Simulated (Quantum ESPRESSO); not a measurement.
# LaNiO3: spin-resolved density of states, part 2 of 2

Where do the states of the two spins of LaNiO3 lie?

Quantum ESPRESSO 7.5; LDA; plane waves with GBRV 1.5 LDA potentials, no spin-orbit coupling.

So far: The starting structure; Ground-state run.

**3. Post-processing**

Level of this step: LDA; plane waves with GBRV 1.5 LDA potentials, no spin-orbit coupling, projections on orthogonalised atomic orbitals (Quantum ESPRESSO).

Contents of projwfc.in:

```
&PROJWFC
  prefix = 'pwscf'
  outdir = './tmp'
  filpdos = 'pdos'
  ngauss = 0
  degauss = 0.01
  DeltaE = 0.05
  Emin = 3.86
  Emax = 17.86
/
```

On the command line:

```
$ OMP_NUM_THREADS=1 mpirun -n 4 projwfc.x -nk 4 -in projwfc.in > projwfc.out
```

The log of the run:

```text
[banner, memory and clock lines left out]
Program PROJWFC v.7.5 starts

     [... lines left out ...]
     IMPORTANT: XC functional enforced from input :
     Exchange-correlation= PZ
                           (   1   1   0   0   0   0   0)
     Any further DFT definition will be discarded
     Please, verify this is what you really want

     G-vector sticks info

     Check: negative core charge=   -0.000007

     negative rho (up, down):  6.537E-02 6.537E-02

     Gaussian broadening (read from input): ngauss,degauss=   0    0.010000

     Calling projwave ....

  Problem Sizes
  natomwfc =           90
  nbnd     =           65
  nkstot   =           28
  npwx     =         3268
  nkb      =          178

     Atomic states used for projection
     (read from pseudopotential files):

     state #   1: atom   1 (La ), wfc  1 (l=0 m= 1)
     state #   2: atom   1 (La ), wfc  2 (l=1 m= 1)
     state #   3: atom   1 (La ), wfc  2 (l=1 m= 2)
     state #   4: atom   1 (La ), wfc  2 (l=1 m= 3)
     state #   5: atom   1 (La ), wfc  3 (l=2 m= 1)
     state #   6: atom   1 (La ), wfc  3 (l=2 m= 2)
     state #   7: atom   1 (La ), wfc  3 (l=2 m= 3)
     state #   8: atom   1 (La ), wfc  3 (l=2 m= 4)
     state #   9: atom   1 (La ), wfc  3 (l=2 m= 5)
     state #  10: atom   1 (La ), wfc  4 (l=0 m= 1)
     state #  11: atom   1 (La ), wfc  5 (l=1 m= 1)
     state #  12: atom   1 (La ), wfc  5 (l=1 m= 2)
     state #  13: atom   1 (La ), wfc  5 (l=1 m= 3)
     state #  14: atom   1 (La ), wfc  6 (l=3 m= 1)
     state #  15: atom   1 (La ), wfc  6 (l=3 m= 2)
     state #  16: atom   1 (La ), wfc  6 (l=3 m= 3)
     state #  17: atom   1 (La ), wfc  6 (l=3 m= 4)
     state #  18: atom   1 (La ), wfc  6 (l=3 m= 5)
     state #  19: atom   1 (La ), wfc  6 (l=3 m= 6)
     state #  20: atom   1 (La ), wfc  6 (l=3 m= 7)
     state #  21: atom   2 (La ), wfc  1 (l=0 m= 1)
     state #  22: atom   2 (La ), wfc  2 (l=1 m= 1)
     state #  23: atom   2 (La ), wfc  2 (l=1 m= 2)
     state #  24: atom   2 (La ), wfc  2 (l=1 m= 3)
     state #  25: atom   2 (La ), wfc  3 (l=2 m= 1)
     state #  26: atom   2 (La ), wfc  3 (l=2 m= 2)
     state #  27: atom   2 (La ), wfc  3 (l=2 m= 3)
     state #  28: atom   2 (La ), wfc  3 (l=2 m= 4)
     state #  29: atom   2 (La ), wfc  3 (l=2 m= 5)
     state #  30: atom   2 (La ), wfc  4 (l=0 m= 1)
     state #  31: atom   2 (La ), wfc  5 (l=1 m= 1)
     state #  32: atom   2 (La ), wfc  5 (l=1 m= 2)
     state #  33: atom   2 (La ), wfc  5 (l=1 m= 3)
     state #  34: atom   2 (La ), wfc  6 (l=3 m= 1)
     state #  35: atom   2 (La ), wfc  6 (l=3 m= 2)
     state #  36: atom   2 (La ), wfc  6 (l=3 m= 3)
     state #  37: atom   2 (La ), wfc  6 (l=3 m= 4)
     state #  38: atom   2 (La ), wfc  6 (l=3 m= 5)
     state #  39: atom   2 (La ), wfc  6 (l=3 m= 6)
     state #  40: atom   2 (La ), wfc  6 (l=3 m= 7)
     state #  41: atom   3 (Ni1), wfc  1 (l=0 m= 1)
     state #  42: atom   3 (Ni1), wfc  2 (l=1 m= 1)
     state #  43: atom   3 (Ni1), wfc  2 (l=1 m= 2)
     state #  44: atom   3 (Ni1), wfc  2 (l=1 m= 3)
     state #  45: atom   3 (Ni1), wfc  3 (l=2 m= 1)
     state #  46: atom   3 (Ni1), wfc  3 (l=2 m= 2)
     state #  47: atom   3 (Ni1), wfc  3 (l=2 m= 3)
     state #  48: atom   3 (Ni1), wfc  3 (l=2 m= 4)
     state #  49: atom   3 (Ni1), wfc  3 (l=2 m= 5)
     state #  50: atom   3 (Ni1), wfc  4 (l=0 m= 1)
     state #  51: atom   3 (Ni1), wfc  5 (l=1 m= 1)
     state #  52: atom   3 (Ni1), wfc  5 (l=1 m= 2)
     state #  53: atom   3 (Ni1), wfc  5 (l=1 m= 3)
     state #  54: atom   4 (Ni2), wfc  1 (l=0 m= 1)
     state #  55: atom   4 (Ni2), wfc  2 (l=1 m= 1)
     state #  56: atom   4 (Ni2), wfc  2 (l=1 m= 2)
     state #  57: atom   4 (Ni2), wfc  2 (l=1 m= 3)
     state #  58: atom   4 (Ni2), wfc  3 (l=2 m= 1)
     state #  59: atom   4 (Ni2), wfc  3 (l=2 m= 2)
     state #  60: atom   4 (Ni2), wfc  3 (l=2 m= 3)
     state #  61: atom   4 (Ni2), wfc  3 (l=2 m= 4)
     state #  62: atom   4 (Ni2), wfc  3 (l=2 m= 5)
     state #  63: atom   4 (Ni2), wfc  4 (l=0 m= 1)
     state #  64: atom   4 (Ni2), wfc  5 (l=1 m= 1)
     state #  65: atom   4 (Ni2), wfc  5 (l=1 m= 2)
     state #  66: atom   4 (Ni2), wfc  5 (l=1 m= 3)
     state #  67: atom   5 (O  ), wfc  1 (l=0 m= 1)
     state #  68: atom   5 (O  ), wfc  2 (l=1 m= 1)
     state #  69: atom   5 (O  ), wfc  2 (l=1 m= 2)
     state #  70: atom   5 (O  ), wfc  2 (l=1 m= 3)
     state #  71: atom   6 (O  ), wfc  1 (l=0 m= 1)
     state #  72: atom   6 (O  ), wfc  2 (l=1 m= 1)
     state #  73: atom   6 (O  ), wfc  2 (l=1 m= 2)
     state #  74: atom   6 (O  ), wfc  2 (l=1 m= 3)
     state #  75: atom   7 (O  ), wfc  1 (l=0 m= 1)
     state #  76: atom   7 (O  ), wfc  2 (l=1 m= 1)
     state #  77: atom   7 (O  ), wfc  2 (l=1 m= 2)
     state #  78: atom   7 (O  ), wfc  2 (l=1 m= 3)
     state #  79: atom   8 (O  ), wfc  1 (l=0 m= 1)
     state #  80: atom   8 (O  ), wfc  2 (l=1 m= 1)
     state #  81: atom   8 (O  ), wfc  2 (l=1 m= 2)
     state #  82: atom   8 (O  ), wfc  2 (l=1 m= 3)
     state #  83: atom   9 (O  ), wfc  1 (l=0 m= 1)
     state #  84: atom   9 (O  ), wfc  2 (l=1 m= 1)
     state #  85: atom   9 (O  ), wfc  2 (l=1 m= 2)
     state #  86: atom   9 (O  ), wfc  2 (l=1 m= 3)
     state #  87: atom  10 (O  ), wfc  1 (l=0 m= 1)
     state #  88: atom  10 (O  ), wfc  2 (l=1 m= 1)
     state #  89: atom  10 (O  ), wfc  2 (l=1 m= 2)
     state #  90: atom  10 (O  ), wfc  2 (l=1 m= 3)

 [... projections of the bands left out ...]

Lowdin Charges:

     Atom #   1: total charge =  10.4102, s =  2.0847, p =  6.6029, d =  1.4737, f =  0.2489
                 spin up      =   5.2051, s =  1.0423,
                 spin up      =   5.2051, p =  3.3014, pz=  1.1021, px=  1.0996, py=  1.0996,
                 spin up      =   5.2051, d =  0.7369, dz2=  0.1461, dxz=  0.1419, dyz=  0.1419, dx2-y2=  0.1535, dxy=  0.1535,
                 spin up      =   5.2051, f =  0.1245, fz3=  0.0106, fxz2=  0.0240, fyz2=  0.0240, fzx2-zy2=  0.0126, fxyz=  0.0126, fx3-3xy2=  0.0294, f3yx2-y3=  0.0113,
                 spin down    =   5.2051, s =  1.0423,
                 spin down    =   5.2051, p =  3.3014, pz=  1.1021, px=  1.0996, py=  1.0996,
                 spin down    =   5.2051, d =  0.7369, dz2=  0.1461, dxz=  0.1419, dyz=  0.1419, dx2-y2=  0.1535, dxy=  0.1535,
                 spin down    =   5.2051, f =  0.1245, fz3=  0.0106, fxz2=  0.0240, fyz2=  0.0240, fzx2-zy2=  0.0126, fxyz=  0.0126, fx3-3xy2=  0.0294, f3yx2-y3=  0.0113,
                 polarization =   0.0000, s =  0.0000, p = -0.0000, d =  0.0000, f =  0.0000
     Atom #   2: total charge =  10.4102, s =  2.0847, p =  6.6029, d =  1.4737, f =  0.2489
                 spin up      =   5.2051, s =  1.0423,
                 spin up      =   5.2051, p =  3.3014, pz=  1.1021, px=  1.0996, py=  1.0996,
                 spin up      =   5.2051, d =  0.7369, dz2=  0.1461, dxz=  0.1419, dyz=  0.1419, dx2-y2=  0.1535, dxy=  0.1535,
                 spin up      =   5.2051, f =  0.1245, fz3=  0.0106, fxz2=  0.0240, fyz2=  0.0240, fzx2-zy2=  0.0126, fxyz=  0.0126, fx3-3xy2=  0.0294, f3yx2-y3=  0.0113,
                 spin down    =   5.2051, s =  1.0423,
                 spin down    =   5.2051, p =  3.3014, pz=  1.1021, px=  1.0996, py=  1.0996,
                 spin down    =   5.2051, d =  0.7369, dz2=  0.1461, dxz=  0.1419, dyz=  0.1419, dx2-y2=  0.1535, dxy=  0.1535,
                 spin down    =   5.2051, f =  0.1245, fz3=  0.0106, fxz2=  0.0240, fyz2=  0.0240, fzx2-zy2=  0.0126, fxyz=  0.0126, fx3-3xy2=  0.0294, f3yx2-y3=  0.0113,
                 polarization =   0.0000, s =  0.0000, p = -0.0000, d =  0.0000, f =  0.0000
     Atom #   3: total charge =  17.6964, s =  2.3137, p =  7.1077, d =  8.2751, f =  0.0000
                 spin up      =   8.8477, s =  1.1568,
                 spin up      =   8.8477, p =  3.5538, pz=  1.1838, px=  1.1850, py=  1.1850,
                 spin up      =   8.8477, d =  4.1370, dz2=  0.9836, dxz=  0.7290, dyz=  0.7290, dx2-y2=  0.8477, dxy=  0.8477,
                 spin up      =   8.8477, f =  0.0000, fz3=  0.0000, fxz2=  0.0000, fyz2=  0.0000, fzx2-zy2=  0.0000, fxyz=  0.0000, fx3-3xy2=  0.0000, f3yx2-y3=  0.0000,
                 spin down    =   8.8487, s =  1.1568,
                 spin down    =   8.8487, p =  3.5538, pz=  1.1838, px=  1.1850, py=  1.1850,
                 spin down    =   8.8487, d =  4.1381, dz2=  0.9836, dxz=  0.7293, dyz=  0.7293, dx2-y2=  0.8479, dxy=  0.8479,
                 spin down    =   8.8487, f =  0.0000, fz3=  0.0000, fxz2=  0.0000, fyz2=  0.0000, fzx2-zy2=  0.0000, fxyz=  0.0000, fx3-3xy2=  0.0000, f3yx2-y3=  0.0000,
                 polarization =  -0.0010, s = -0.0000, p = -0.0000, d = -0.0010, f =  0.0000
     Atom #   4: total charge =  17.6964, s =  2.3137, p =  7.1077, d =  8.2751, f =  0.0000
                 spin up      =   8.8477, s =  1.1568,
                 spin up      =   8.8477, p =  3.5538, pz=  1.1838, px=  1.1850, py=  1.1850,
                 spin up      =   8.8477, d =  4.1370, dz2=  0.9836, dxz=  0.7290, dyz=  0.7290, dx2-y2=  0.8477, dxy=  0.8477,
                 spin up      =   8.8477, f =  0.0000, fz3=  0.0000, fxz2=  0.0000, fyz2=  0.0000, fzx2-zy2=  0.0000, fxyz=  0.0000, fx3-3xy2=  0.0000, f3yx2-y3=  0.0000,
                 spin down    =   8.8487, s =  1.1568,
                 spin down    =   8.8487, p =  3.5538, pz=  1.1838, px=  1.1850, py=  1.1850,
                 spin down    =   8.8487, d =  4.1381, dz2=  0.9836, dxz=  0.7293, dyz=  0.7293, dx2-y2=  0.8479, dxy=  0.8479,
                 spin down    =   8.8487, f =  0.0000, fz3=  0.0000, fxz2=  0.0000, fyz2=  0.0000, fzx2-zy2=  0.0000, fxyz=  0.0000, fx3-3xy2=  0.0000, f3yx2-y3=  0.0000,
                 polarization =  -0.0010, s = -0.0000, p = -0.0000, d = -0.0010, f =  0.0000
     Atom #   5: total charge =   6.2734, s =  1.6068, p =  4.6666, d =  0.0000, f =  0.0000
                 spin up      =   3.1366, s =  0.8034,
                 spin up      =   3.1366, p =  2.3332, pz=  0.7812, px=  0.8316, py=  0.7204,
                 spin up      =   3.1366, d =  0.0000, dz2=  0.0000, dxz=  0.0000, dyz=  0.0000, dx2-y2=  0.0000, dxy=  0.0000,
                 spin up      =   3.1366, f =  0.0000, fz3=  0.0000, fxz2=  0.0000, fyz2=  0.0000, fzx2-zy2=  0.0000, fxyz=  0.0000, fx3-3xy2=  0.0000, f3yx2-y3=  0.0000,
                 spin down    =   3.1367, s =  0.8034,
                 spin down    =   3.1367, p =  2.3333, pz=  0.7812, px=  0.8317, py=  0.7204,
                 spin down    =   3.1367, d =  0.0000, dz2=  0.0000, dxz=  0.0000, dyz=  0.0000, dx2-y2=  0.0000, dxy=  0.0000,
                 spin down    =   3.1367, f =  0.0000, fz3=  0.0000, fxz2=  0.0000, fyz2=  0.0000, fzx2-zy2=  0.0000, fxyz=  0.0000, fx3-3xy2=  0.0000, f3yx2-y3=  0.0000,
                 polarization =  -0.0001, s = -0.0000, p = -0.0001, d =  0.0000, f =  0.0000
     Atom #   6: total charge =   6.2734, s =  1.6068, p =  4.6666, d =  0.0000, f =  0.0000
                 spin up      =   3.1366, s =  0.8034,
                 spin up      =   3.1366, p =  2.3332, pz=  0.7812, px=  0.7482, py=  0.8038,
                 spin up      =   3.1366, d =  0.0000,
```

The job ended after 2.6 s (4 MPI ranks of Arm Neoverse V2, shared host; peak memory 0.38 GiB).

The density of states has structure finer than the step of the table below, so its rows give means over 0.5 eV, whole bins alone (the curve runs from -9.00 to 5.05 eV). Peaks (eV: height): up -4.95: 7.43, -4.20: 6.04, -0.70: 9.05, 4.25: 27.3; down -4.95: 7.43, -4.20: 6.04, -0.70: 9.05, 4.25: 27.3; La1 p up -4.20: 0.0774, -2.30: 0.0395, -0.70: 0.0159, 3.95: 0.0179; La1 p down -4.20: 0.0774, -2.30: 0.0395, -0.70: 0.0159, 3.95: 0.0179; Ni3 d up -5.25: 1, -4.20: 0.882, -0.70: 3.01, 1.10: 0.976.

Gaussian broadening of 0.136 eV on the SCF mesh. The density of states by energy, zero at the Fermi level; means over each step; 7 of 8 lines; values in states/eV/cell:

```csv
energy (eV),up,down,La1 p up,La1 p down,Ni3 d up,Ni3 d down,O5 p up
-8.0,0,0,0,0,0,0,0
-7.5,0.0208,0.0208,0,0,0,0,0.00247
-7.0,0.360,0.360,2.4e-4,2.4e-4,0.00377,0.00378,0.0415
-6.5,1.34,1.34,0.00296,0.00296,0.0714,0.0715,0.145
-6.0,1.70,1.70,0.00622,0.00622,0.131,0.131,0.178
-5.5,1.94,1.94,0.00354,0.00355,0.332,0.333,0.178
-5.0,6.19,6.19,0.0167,0.0168,0.767,0.766,0.614
-4.5,3.89,3.90,0.0248,0.0248,0.355,0.356,0.404
-4.0,4.70,4.69,0.0518,0.0518,0.678,0.678,0.436
-3.5,1.61,1.61,0.00806,0.00805,0.227,0.227,0.156
-3.0,3.06,3.06,0.0136,0.0136,0.321,0.321,0.328
-2.5,3.56,3.56,0.0211,0.0211,0.290,0.291,0.422
-2.0,4.89,4.89,0.0241,0.0241,0.395,0.395,0.593
-1.5,3.78,3.78,0.0144,0.0144,0.434,0.435,0.430
-1.0,5.06,5.07,0.00718,0.00719,1.59,1.59,0.265
-0.5,6.19,6.18,0.0139,0.0139,2.04,2.04,0.295
0.0,2.31,2.31,0.00393,0.00391,0.724,0.722,0.117
0.5,0.788,0.785,4.0e-4,4.0e-4,0.241,0.240,0.0383
1.0,2.00,2.00,0.00102,0.00103,0.541,0.541,0.125
1.5,0.483,0.483,1.1e-4,1.1e-4,0.127,0.127,0.0310
2.0,1.63,1.63,4.7e-4,4.8e-4,0.405,0.405,0.118
2.5,0.467,0.465,1.4e-4,1.4e-4,0.113,0.113,0.0374
3.0,0.0646,0.0640,5.5e-6,5.5e-6,0.0104,0.0102,0.00376
3.5,0.796,0.796,8.6e-4,8.6e-4,0.00145,0.00145,0.00408
4.0,15.8,15.8,0.0115,0.0115,0.0200,0.0200,0.0341
4.5,11.5,11.5,0.00260,0.00260,0.00593,0.00590,0.0399
```

**4. Summary of results**

- state: non-magnetic
- largest moment in a sphere: 0.00104 μB

**Reading.** The most distinct maxima of the density of states (up) lie at -4.95, -4.20, -0.70, 1.10 and 4.25 eV, the highest at 4.25 eV. These are Kohn–Sham states without spin–orbit coupling, on the mesh of the self-consistent run. No Hubbard term acts here. In such compounds local and semilocal functionals without one often delocalise the d electrons, and can shrink or lose moments and miss the size, sign and order of the couplings. The smearing term is large for its width, so states at the Fermi level are partly filled: at this level the cell is a metal or has a gap of a few widths at most.

[Logs and program files are shortened in this print: banners, set-up blocks, solver, clock and traceback lines can be left out without a mark of their own.]

[Logs are printed without paths, hosts, clocks, repeated set-up lines and the standing remarks that a program may print on its own settings, such as how far it seeks lower states.]

[Hosts, paths, dates, database ids (printed as entryN), source tags and the programs' standing remarks are cut or masked in the printed files.]

[Where a cell is said to come from a database of computed structures, the database is the Materials Project.]
